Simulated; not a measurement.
# Bilayer T-SnSe2: surface electronic structure, part 4 of 4

Aim: the bands that angle-resolved photoemission would see on bilayer T-SnSe2, and the vacuum level.

DFT, PBEsol, plane-wave PAW, default files, scalar-relativistic (the session's first sound run).

So far, gap on the k-mesh (eV): step 2 (the crystal that the slab is cut from) 0.648.

## Step 5: With spin–orbit coupling

This step: DFT, PBEsol, plane-wave PAW, default files, with spin-orbit coupling.

Spin–orbit coupling splits and shifts levels of heavy atoms, so the bands are solved again with spinors.

input.yaml reads:

```yaml
crystal:
  lattice:
    - [3.8110000001, 0.0, 0.0]
    - [-1.9055000001, 3.3004228139, 0.0]
    - [0.0, 0.0, 24.191728]
  atoms:
    - { symbol: Se, position: [0.3333333333, 0.6666666667, 0.6812757922] }
    - { symbol: Sn, position: [0.0, 0.0, 0.6161808815] }
    - { symbol: Se, position: [0.6666666667, 0.3333333333, 0.5508321641] }
    - { symbol: Se, position: [0.3333333333, 0.6666666667, 0.4491678359] }
    - { symbol: Sn, position: [0.0, 0.0, 0.3838191185] }
    - { symbol: Se, position: [0.6666666667, 0.3333333333, 0.3187242078] }
kpoints:
  mp_grid: { grid: [12, 12, 1] }
  band_path:
    path:
      - [0.3333333333333, 0.3333333333333, 0.0]
      - [0.0, 0.0, 0.0]
      - [0.5, 0.0, 0.0]
      - [0.3333333333333, 0.3333333333333, 0.0]
    npoints: 20
scf:
  occupations: { method: fermi_dirac, width: 0.02 }
  n_extra_bands: 20
hamiltonian:
  xc: pbesol
  pseudopotentials: { kind: paw_fr }
output:
  forces: true
  write_potential: true
  volumetric_format: []
  fatbands: true
magnetization:
  noncollinear: true
  spin_orbit: true
```

Run with:

```bash
$ dft run input.yaml --threads 4 --pin off --max-ram 10240MiB --backend cpu --events-out ev --progress --plain --runs-dir out
```

Numbers of over 12 decimals in the logs are rounded to 6 here.

What it wrote:

```text
[...]
non-collinear run that drives no moment, with spin-orbit: no starting moment large enough to seed its density (crystal.atoms[].spin), no starting occupations that ask for one, no magnetisation constraint and no magnetic field, so the semilocal B_xc is pinned to zero
Crystal: 6 atoms, lattice volume = 304.281 Å³
Basis set: ecut = 420 eV, 5937 PW (Γ), exchange–correlation on 54×54×324 points (8 copies of the dense FFT grid, shifted against one another)
Bands: 112, of which v1, the nominal top of the filled ones, is band 92 counted from 1 (91 counted from 0)
Symmetry: 12 space group operations + 12 with time reversal
[...]
k-points: 19 of 144
Projection manifold: j_resolved (fully-relativistic pseudo-atomic orbitals)
[...]
SCF iter   1: F=—  HF=-33603.664610 eV  |F-HF|=—  |Δ(HF+E_count)|=         —  Δρ=2.10e-2  dr2=1.73e0  dr2_m=0.00e0 (ungated)  ethr=1.89e-3  |M|=0.00e0 ∫|m|=0.00e0 μB  |m|>n=0.0e0 m-floor=0.0e0 τ_xc=0.0e0  β_m=0.30  ⟨swp⟩=3.8  Hψ=6924  notcnv=0
[...]
spin=Noncollinear: Resta preconditioning applied to the charge; magnetization (m_x, m_y, m_z) channels mix plain (no charge-response kernel on spin).
SCF iter   2: F=—  HF=-33603.280630 eV  |F-HF|=—  |Δ(HF+E_count)|=   3.84e-1  Δρ=1.37e-2  dr2=5.53e-1  dr2_m=0.00e0 (ungated)  ethr=1.88e-3  |M|=0.00e0 ∫|m|=0.00e0 μB  |m|>n=0.0e0 m-floor=0.0e0 τ_xc=0.0e0  β_m=0.48  ⟨swp⟩=2.2  Hψ=1259  notcnv=0  defer=16
[...]
SCF iter   9: F=-33603.163239 eV  HF=-33603.163239 eV  |F-HF|=6.75e-9  |Δ(HF+E_count)|=   2.43e-7  Δρ=2.20e-6  dr2=1.74e-8  dr2_m=0.00e0 (ungated)  ethr=1.09e-10  |M|=0.00e0 ∫|m|=0.00e0 μB  |m|>n=0.0e0 m-floor=0.0e0 τ_xc=0.0e0  ⟨swp⟩=18.5  Hψ=9172  notcnv=0
SCF 1 converged in 9 iterations: F = -33603.163239 eV  dr2 = 1.74e-8
[...]
SCF converged after 9 iterations
Magnetization: |M| = 0.0000 μB,  M = (+0.0000, +0.0000, +0.0000) μB
Absolute magnetization: 0.0000 μB (∫|m|)
  site 0: m = (+0.0000, +0.0000, +0.0000) μB, |m| = 0.0000 μB  (R = 1.12 Å)
  site 1: m = (+0.0000, +0.0000, +0.0000) μB, |m| = 0.0000 μB  (R = 1.12 Å)
  site 2: m = (+0.0000, +0.0000, +0.0000) μB, |m| = 0.0000 μB  (R = 1.12 Å)
  site 3: m = (+0.0000, +0.0000, +0.0000) μB, |m| = 0.0000 μB  (R = 1.12 Å)
  site 4: m = (+0.0000, +0.0000, +0.0000) μB, |m| = 0.0000 μB  (R = 1.12 Å)
  site 5: m = (+0.0000, +0.0000, +0.0000) μB, |m| = 0.0000 μB  (R = 1.12 Å)
Free energy (F): -33603.163239 eV
[...]
Internal energy: -33603.163239 eV  (E = F + TS)
E sigma→0 (E₀):  -33603.163239 eV
Entropy (-TS):   -0.000000 eV (-0.000 meV/atom)
Fermi energy:    1.570343 eV
[...]
--- Forces (eV/Å), atoms counted from 1 ---
  atom   1  Se    -0.00000000     0.00000000     0.08764324
  atom   2  Sn     0.00000000    -0.00000000     0.09701253
  atom   3  Se    -0.00000000    -0.00000000     0.03054202
  atom   4  Se    -0.00000000     0.00000000    -0.03054202
  atom   5  Sn    -0.00000000     0.00000000    -0.09701253
  atom   6  Se     0.00000000    -0.00000000    -0.08764324
  max |Σ_I F_I| component: 6.65e-18 eV/Å
--- Band table (eV; the first three rows and the last of 19) ---
  k-point 0: bands = [... 88 lower, 0.9665, 0.9665, 1.1608, 1.1608, 2.4184, 2.4184, 3.4200, 3.4200, ... 16 higher]
  k-point 1: bands = [... 88 lower, 0.9783, 0.9783, 1.1388, 1.1388, 2.9619, 2.9619, 3.4980, 3.4980, ... 16 higher]
  k-point 2: bands = [... 88 lower, 1.0218, 1.0218, 1.2299, 1.2299, 3.0383, 3.0383, 3.5574, 3.5574, ... 16 higher]
  k-point 18: bands = [... 88 lower, 0.6974, 0.6974, 0.7818, 0.7818, 2.2888, 2.2888, 3.4187, 3.4187, ... 16 higher]
```

It took 5.1 min on 4 threads of Arm Neoverse V1, shared host; peak memory 3.1 GiB.

This step gave:

| Item | Value |
| --- | --- |
| free energy | -33603.1632 eV |
| Fermi energy | 1.570 eV |
| gap on the k-mesh | 0.5949 eV |
| gap on the path | 0.5599 eV |
| least direct gap on the path | 0.9341 eV |
| valence top on path | 0.0351 eV |
| ionisation potential, upper face | 5.785 eV |
| upper vacuum level less the lowest empty level (Kohn–Sham affinity) | 5.225 eV |
| ionisation potential, lower face | 5.785 eV |

The electronic bands at the labelled points (eV, zero at the valence-band maximum; v1 is the highest filled band, c1 the lowest empty one):

| point | v4 | v3 | v2 | v1 | c1 | c2 | c3 | c4 |
| --- | --- | --- | --- | --- | --- | --- | --- | --- |
| K | -0.56 | -0.56 | -0.47 | -0.47 | 1.03 | 1.03 | 2.16 | 2.16 |
| halfway | -0.75 | -0.75 | -0.05 | -0.05 | 1.93 | 1.93 | 2.00 | 2.00 |
| Γ | -0.29 | -0.29 | -0.10 | -0.10 | 1.16 | 1.16 | 2.16 | 2.16 |
| halfway | -0.35 | -0.35 | -0.09 | -0.09 | 1.29 | 1.29 | 1.97 | 1.97 |
| M | -0.74 | -0.74 | -0.34 | -0.34 | 0.59 | 0.59 | 1.01 | 1.01 |
| halfway | -0.84 | -0.84 | -0.45 | -0.45 | 1.33 | 1.33 | 1.55 | 1.55 |
| K | -0.56 | -0.56 | -0.47 | -0.47 | 1.03 | 1.03 | 2.16 | 2.16 |

The two runs compared:

| quantity | this run | base run | difference |
| --- | --- | --- | --- |
| ionisation potential, upper face (eV) | 5.785 | 5.8034 | -0.0184 |
| upper vacuum level less the lowest empty level (Kohn–Sham affinity) (eV) | 5.2251 | 5.2427 | -0.0176 |
| gap on the path (eV) | 0.5599 | 0.56070 | -8.0e-4 |
| gap on the k-mesh (eV) | 0.59495 | 0.60065 | -0.00570 |

The path shows an indirect gap of 0.56 eV (valence top between K and Γ, conduction bottom at M). The least direct gap is 0.93 eV.

## Step 6: Results

| Item | Value |
| --- | --- |
| ionisation potential | 5.80 eV |
| electron affinity (Kohn–Sham) | 5.24 eV |

In words: The valence top of bilayer T-SnSe2 lies 5.80 eV below the vacuum and the lowest empty level 5.24 eV without spin–orbit coupling (5.79 and 5.23 eV with it). The gap on the path is indirect, from a point between K and Γ to M; with spin–orbit coupling it is indirect, from a point between K and Γ to M, 0.56 eV. At 21.2 eV the valence spectrum has its highest listed peaks within 10.4 eV at 0.5 eV (Se 4p), 1.3 eV (Se 4p), 2.1 eV (Se 4p) and 2.6 eV (Se 4p). At 1486.7 eV the valence spectrum has its highest listed peaks within 13 eV at 0.5 eV (Se 4p), 1.3 eV (Se 4p), 2.2 eV (Se 4p), 2.6 eV (Se 4p) and 12.1 eV (Se 4s), and the deeper Sn 4d line at 21.2 eV is higher still (without the spin–orbit splitting that a measurement shows). The shell named is the one with most of the intensity, cross sections included, not always the one with most states there. In the main run, from 1486.7 eV towards hard X-rays the Se 4s share grows by 33 points, as its cross section falls more slowly with photon energy than those of the shells it gains on. With spin-orbit coupling on, the ionisation potential stays within 0.02 eV. The in-plane lattice is the parent's, not this functional's own, and band edges are sensitive to such strain. Where the k-mesh misses a band edge that the path finds, ionisation potential and affinity are moved to the path's edges (steps: bands and soc). Semilocal functionals put filled localised shells such as Sn 4d too near the top of the filled states. The affinity uses the Kohn–Sham gap, which is too small, so the true affinity is lower and the true ionisation potential usually higher.

[Logs are printed without paths, hosts, clocks, repeated set-up lines and the standing remarks that a program may print on its own settings, such as how far it seeks lower states.]

[Hosts, paths, dates, database ids (printed as entryN), source tags and the programs' standing remarks are cut or masked in the printed files.]

[Maps of the electrostatic potential energy from the program leave out the sawtooth potential of an applied field or a dipole correction, so their vacuum need not be flat; work functions include it.]
